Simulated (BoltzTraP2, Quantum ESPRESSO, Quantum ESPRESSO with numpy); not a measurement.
# Carriers in BN, part 7 of 7

Aim: where do the bands of BN have their extrema, how heavy are electrons and holes, and what Seebeck coefficient follows?

Quantum ESPRESSO 7.5; DFT PBE, scalar-relativistic, plane waves, PseudoDojo norm-conserving pseudopotentials.

So far. Step 6 (Bands along a path): On this path the gap is indirect, 4.46 eV, with the valence top between M and K and the conduction bottom at M. The least direct gap is 4.67 eV. Step 9 (Curvature at the band edges): The refined gap is 4.454 eV, 99 meV under the value on the ground-state mesh, which misses an extremum.

The database entry behind the starting cell differs from later determinations by our own check (about 0.3 % short, minor phase), so it need not match the best structure at ambient conditions.

## Step 10: Boltzmann transport at constant relaxation time

The bands are interpolated by star functions and summed on a fine mesh. With rigid bands and one relaxation time τ, the Seebeck coefficient is free of τ and the conductivities scale with it.

This step: DFT PBE, scalar-relativistic, plane waves, PseudoDojo norm-conserving pseudopotentials (Quantum ESPRESSO with numpy post-processing).

Numbers from this step:

- hole density-of-states mass at 300 K: 6.38 m_e, all valleys
- electron density-of-states mass at 300 K: 2.62 m_e, all valleys; rough where light
- gap used: 4.454 eV

Rigid bands, constant relaxation time; rows that the mesh does not resolve are left out; y agrees with x. Transport, by row, the first 40 of 48 rows:

```
T (K)  doping (cm^-3, + holes)  mu - E_VBM (eV)  S x (uV/K)  S z (uV/K)  sigma/tau x (1/(Ω m s))  sigma/tau z (1/(Ω m s))  kappa_e/tau x (W/(m K s))  kappa_e/tau z (W/(m K s))  S² sigma/tau x (W/(m K² s))  S² sigma/tau z (W/(m K² s))  R_H, B along z (cm³/C)  Lorenz number (1e-8 V²/K²)  conductivity mass (m_e)  minority/majority carriers  mean S with tau ~ 1/DOS (uV/K)
  300                 -1.00e21            4.581       -86.2       -98.9                  5.59e19                  1.20e19                    3.99e14                    8.88e13                      4.16e11                      1.17e11                -0.00127                        2.39                    0.683                    4.40e-78                           -37.9
  300                 -3.00e20            4.505      -148.7      -147.9                  1.76e19                  3.65e18                    1.14e14                    2.58e13                      3.89e11                      7.98e10                -0.00488                        2.17                    0.653                    2.80e-76                           -98.5
  300                 -1.00e20            4.461      -226.9      -223.1                  5.95e18                  1.26e18                    3.65e13                    8.06e12                      3.06e11                      6.29e10                 -0.0156                        2.05                    0.642                    4.60e-75                          -172.8
  300                 -3.00e19            4.424      -324.2      -320.7                  1.79e18                  3.84e17                    1.07e13                    2.33e12                      1.88e11                      3.94e10                 -0.0532                        1.99                    0.639                    6.50e-74                          -269.1
  300                 -1.00e19            4.394        -417      -413.8                  5.98e17                  1.28e17                    3.54e12                    7.66e11                      1.04e11                      2.19e10                  -0.161                        1.98                    0.638                    6.30e-73                          -361.6
  300                 -3.00e18            4.362      -520.1        -517                  1.80e17                  3.85e16                    1.06e12                    2.29e11                      4.86e10                      1.03e10                  -0.538                        1.97                    0.638                    7.20e-72                          -464.6
  300                 -1.00e18            4.333      -614.5      -611.5                  5.99e16                  1.28e16                    3.53e11                    7.61e10                      2.26e10                       4.79e9                   -1.61                        1.97                    0.638                    6.50e-71                          -559.1
  300                 -1.00e17            4.274      -812.9      -809.9                  5.99e15                  1.28e15                    3.53e10                     7.61e9                       3.96e9                       8.41e8                   -16.1                        1.97                    0.637                    6.50e-69                          -757.4
  300                  1.00e17           0.2147       922.3       917.6                  3.00e15                  2.58e14                    1.27e10                     1.12e9                       2.55e9                       2.17e8                      77                        1.42                     1.35                    6.50e-69                           933.8
  300                  1.00e18           0.1551       723.9       719.1                  3.00e16                  2.58e15                    1.27e11                    1.12e10                      1.57e10                       1.33e9                     7.7                        1.42                     1.35                    6.50e-71                           735.3
  300                  3.00e18           0.1267       629.2       624.4                  9.01e16                  7.74e15                    3.82e11                    3.37e10                      3.57e10                       3.02e9                    2.57                        1.42                     1.35                    7.20e-72                           640.6
  300                  1.00e19           0.0954       525.3       520.6                  3.00e17                  2.58e16                    1.28e12                    1.13e11                      8.29e10                       7.00e9                    0.77                        1.42                     1.35                    6.40e-73                           536.7
  300                  3.00e19           0.0665       430.4       425.7                  9.04e17                  7.76e16                    3.86e12                    3.40e11                      1.67e11                      1.41e10                   0.257                        1.42                     1.34                    7.00e-74                           441.6
  300                  1.00e20           0.0336       325.6       321.3                  3.04e18                  2.60e17                    1.32e13                    1.16e12                      3.23e11                      2.69e10                  0.0771                        1.44                     1.33                    5.90e-75                           336.2
  300                  3.00e20         -3.00e-4       228.1       224.6                  9.40e18                  7.98e17                    4.24e13                    3.73e12                      4.90e11                      4.02e10                  0.0257                         1.5                     1.29                    5.30e-76                           236.9
  300                  1.00e21          -0.0557       116.7       116.9                  3.46e19                  2.87e18                    1.81e14                    1.58e13                      4.71e11                      3.92e10                 0.00738                        1.75                     1.17                    1.90e-77                           118.6
  600                 -1.00e21            4.551      -165.8      -171.7                  5.14e19                  1.14e19                    6.84e14                    1.46e14                      1.41e12                      3.37e11                -0.00109                        2.21                     0.74                    5.10e-39                             -88
  600                 -3.00e20            4.462        -247      -253.1                  1.62e19                  3.52e18                    2.12e14                    4.66e13                      9.90e11                      2.26e11                -0.00421                        2.18                    0.705                    9.50e-38                          -170.1
  600                 -1.00e20            4.396        -334      -339.3                  5.50e18                  1.19e18                    7.07e13                    1.57e13                      6.13e11                      1.37e11                 -0.0132                        2.15                    0.694                    1.00e-36                          -257.3
  600                 -3.00e19            4.331      -434.9      -439.8                  1.66e18                  3.58e17                    2.12e13                    4.72e12                      3.14e11                      6.92e10                 -0.0446                        2.14                    0.691                    1.20e-35                          -358.2
  600                 -1.00e19            4.273      -528.8      -533.6                  5.53e17                  1.19e17                    7.06e12                    1.57e12                      1.55e11                      3.40e10                  -0.134                        2.13                     0.69                    1.10e-34                          -452.1
  600                 -3.00e18             4.21      -632.2        -637                  1.66e17                  3.58e16                    2.12e12                    4.72e11                      6.64e10                      1.45e10                  -0.449                        2.13                    0.689                    1.20e-33                          -555.6
  600                 -1.00e18            4.153      -726.8      -731.6                  5.54e16                  1.20e16                    7.06e11                    1.57e11                      2.93e10                       6.39e9                   -1.35                        2.13                    0.689                    1.10e-32                          -650.2
  600                 -1.00e17            4.034      -925.2        -930                  5.54e15                  1.20e15                    7.06e10                    1.57e10                       4.74e9                       1.03e9                   -13.5                        2.13                    0.689                    1.10e-30                          -848.5
  600                  1.00e17           0.4683       965.4       968.1                  3.38e15                  2.88e14                    2.86e10                     2.65e9                       3.15e9                       2.69e8                      71                        1.41                      1.2                    1.10e-30                           964.7
  600                  1.00e18           0.3493         767       769.7                  3.38e16                  2.88e15                    2.86e11                    2.65e10                      1.99e10                       1.70e9                     7.1                        1.42                      1.2                    1.10e-32                           766.3
  600                  3.00e18           0.2924       672.3         675                  1.01e17                  8.63e15                    8.57e11                    7.94e10                      4.58e10                       3.93e9                    2.37                        1.42                      1.2                    1.20e-33                           671.6
  600                  1.00e19           0.2299       568.5       571.2                  3.38e17                  2.88e16                    2.86e12                    2.65e11                      1.09e11                       9.39e9                    0.71                        1.42                      1.2                    1.10e-34                           567.8
  600                  3.00e19           0.1726       473.7       476.5                  1.02e18                  8.64e16                    8.62e12                    7.98e11                      2.28e11                      1.96e10                   0.236                        1.42                      1.2                    1.20e-35                           472.9
  600                  1.00e20           0.1083       369.4       372.4                  3.40e18                  2.89e17                    2.91e13                    2.70e12                      4.63e11                      4.01e10                  0.0707                        1.43                     1.19                    1.10e-36                           368.3
  600                  3.00e20           0.0455       273.4       276.9                  1.03e19                  8.77e17                    9.08e13                    8.41e12                      7.70e11                      6.73e10                  0.0233                        1.47                     1.18                    1.00e-37                           271.3
  600                  1.00e21          -0.0399       166.2       171.8                  3.55e19                  3.04e18                    3.45e14                    3.18e13                      9.80e11                      8.96e10                 0.00671                        1.63                     1.14                    6.00e-39                             161
  900                 -1.00e21            4.505      -219.8        -221                  4.75e19                  1.06e19                    8.36e14                    1.76e14                      2.30e12                      5.18e11                -8.61e-4                        1.94                      0.8                    7.70e-26                            -143
  900                 -3.00e20            4.394      -312.1      -314.6                  1.48e19                  3.27e18                    2.62e14                    5.56e13                      1.44e12                      3.24e11                -0.00333                        1.96                    0.772                    1.10e-24                          -230.4
  900                 -1.00e20            4.303      -402.9      -405.7                  4.99e18                  1.10e18                    8.86e13                    1.88e13                      8.10e11                      1.81e11                 -0.0104                        1.97                    0.763                    1.00e-23                          -320.2
  900                 -3.00e19            4.208      -505.2      -508.1                  1.50e18                  3.31e17                    2.67e13                    5.68e12                      3.84e11                      8.55e10                 -0.0353                        1.97                     0.76                    1.20e-22                          -422.1
  900                 -1.00e19            4.122      -599.5      -602.4                  5.02e17                  1.10e17                    8.90e12                    1.90e12                      1.80e11                      4.01e10                  -0.106                        1.97                    0.759                    1.10e-21                          -516.3
  900                 -3.00e18            4.029      -703.1        -706                  1.50e17                  3.32e16                    2.67e12                    5.69e11                      7.44e10                      1.65e10                  -0.355                        1.97                    0.759                    1.20e-20                          -619.9
  900                 -1.00e18            3.943      -797.7      -800.7                  5.02e16                  1.10e16                    8.91e11                    1.90e11                      3.19e10                       7.08e9                   -1.06                        1.97                    0.759                    1.10e-19                          -714.5
  900                 -1.00e17            3.765      -996.1      -999.1                  5.02e15                  1.10e15                    8.91e10                    1.90e10                       4.98e9                       1.10e9                   -10.6                        1.97                    0.759                    1.10e-17                          -912.9
```

Mean of the diagonal. The Seebeck coefficient by p-type doping:

```
p-type doping (cm^-3)  300 K (μV/K)  600 K (μV/K)  900 K (μV/K)
               1.0e17           921           966           997
               1.0e18           722           768           799
               3.0e18           628           673           704
               1.0e19           524           569           600
               3.0e19           429           475           506
               1.0e20           324           370           402
               3.0e20           227           275           307
               1.0e21           117           168           202
```

The density of states has structure finer than the step of the table below, so its rows give means over 0.25 eV, whole bins alone (the curve runs from -1.5 to 5.94 eV). Peaks (eV: height): -0.900: 1.36, 4.700: 2.16.

Density of states against energy, zero at the valence-band maximum; means over each step:

```
energy (eV)  density of states (states/eV/cell)
      -1.25                                1.17
      -1.00                                1.32
      -0.75                                1.32
      -0.50                               0.959
      -0.25                               0.731
       0.00                               0.337
       0.25                                   0
       0.50                                   0
       0.75                                   0
       1.00                                   0
       1.25                                   0
       1.50                                   0
       1.75                                   0
       2.00                                   0
       2.25                                   0
       2.50                                   0
       2.75                                   0
       3.00                                   0
       3.25                                   0
       3.50                                   0
       3.75                                   0
       4.00                                   0
       4.25                                   0
       4.50                               0.245
       4.75                                1.56
       5.00                                1.51
       5.25                                1.42
       5.50                                1.10
       5.75                               0.972
```

Settings: bands on 24×24×8 points, 1935 star functions (5 a point), sums on 147×147×42; no shift of the gap.

The thermal density-of-states mass of electrons, 2.6 mₑ, agrees with 2.5 mₑ from the curvature and the valley count.

## Step 11: Results

```yaml
gap: 4.454 eV, indirect
valence_band_maximum: Γ–K at 0.96
conduction_band_minimum: M
electron_masses_m: 0.25, 2.33, 3.04
electron_valleys: 3
hole_masses_m: 0.615, 4.28, 15.2
hole_valleys: 6
seebeck_coefficient_at_300_k_n_type_1e19_cm_minus3_x_y_z: -417, -417, -414 µV/K
seebeck_coefficient_at_300_k_p_type_1e19_cm_minus3_x_y_z: 525, 525, 521 µV/K
```

In words: BN has an indirect gap of 4.45 eV at this level, from Γ–K at 0.96 to M, with conductivity masses of 0.63 mₑ (from the curvature) for electrons and 1.6 mₑ for holes. The conduction valley is strongly anisotropic: its heaviest mass is 12 times its lightest. A second conduction valley lies only 0.013 eV higher, about kT at 300 K or less and within the error of the functional, so it shares the electrons and the place of the minimum is not settled. At 1e20 cm⁻³ and 300 K the power factor over τ is about equal for electrons and holes. Between 1e17 and 1e18 cm⁻³ the Seebeck coefficient of holes falls by 198 µV/K, the (k/e) ln 10 = 198 µV/K a decade of a non-degenerate gas. At 300 K and 1e18 cm⁻³ the holes give a Lorenz number of 1.42e-8 V²/K², against 1.86e-8 for one parabolic band: bands that are flat along one direction or narrow against kT pull it down (1.49e-8 in two dimensions). Semilocal functionals usually give gaps that are too small, and light masses that are too light along with them. A valley off the symmetry points is so flat that its masses mean little at room temperature.

Measured cost of this study's runs, whether or not they are used above (Quantum ESPRESSO's pw.x, PBE, BN, 4 atoms, cutoff 84 Ry), all on 4 MPI ranks of Arm Neoverse V1, shared host:

| run | k-mesh | dense mesh | runs | wall time |
| --- | --- | --- | --- | --- |
| SCF | 9×9×4 | – | 2 | 7.2 to 12 s each |
| cell relaxation | 9×9×4 | – | 1 | 73 s |
| states at fixed density | 24×24×8 | 24×24×8 | 1 | 56 s |
| bands at fixed density | – | – | 4 | 8.8 to 55 s each |

Each time is that of one step. Some steps read the files of earlier runs, which need not all be listed here.

[Launcher and loader lines and one remark on files are left out of these logs.]

[Logs are printed without paths, hosts, clocks, repeated set-up lines and the standing remarks that a program may print on its own settings, such as how far it seeks lower states.]

[Hosts, paths, dates, database ids (printed as entryN), source tags and the programs' standing remarks are cut or masked in the printed files.]
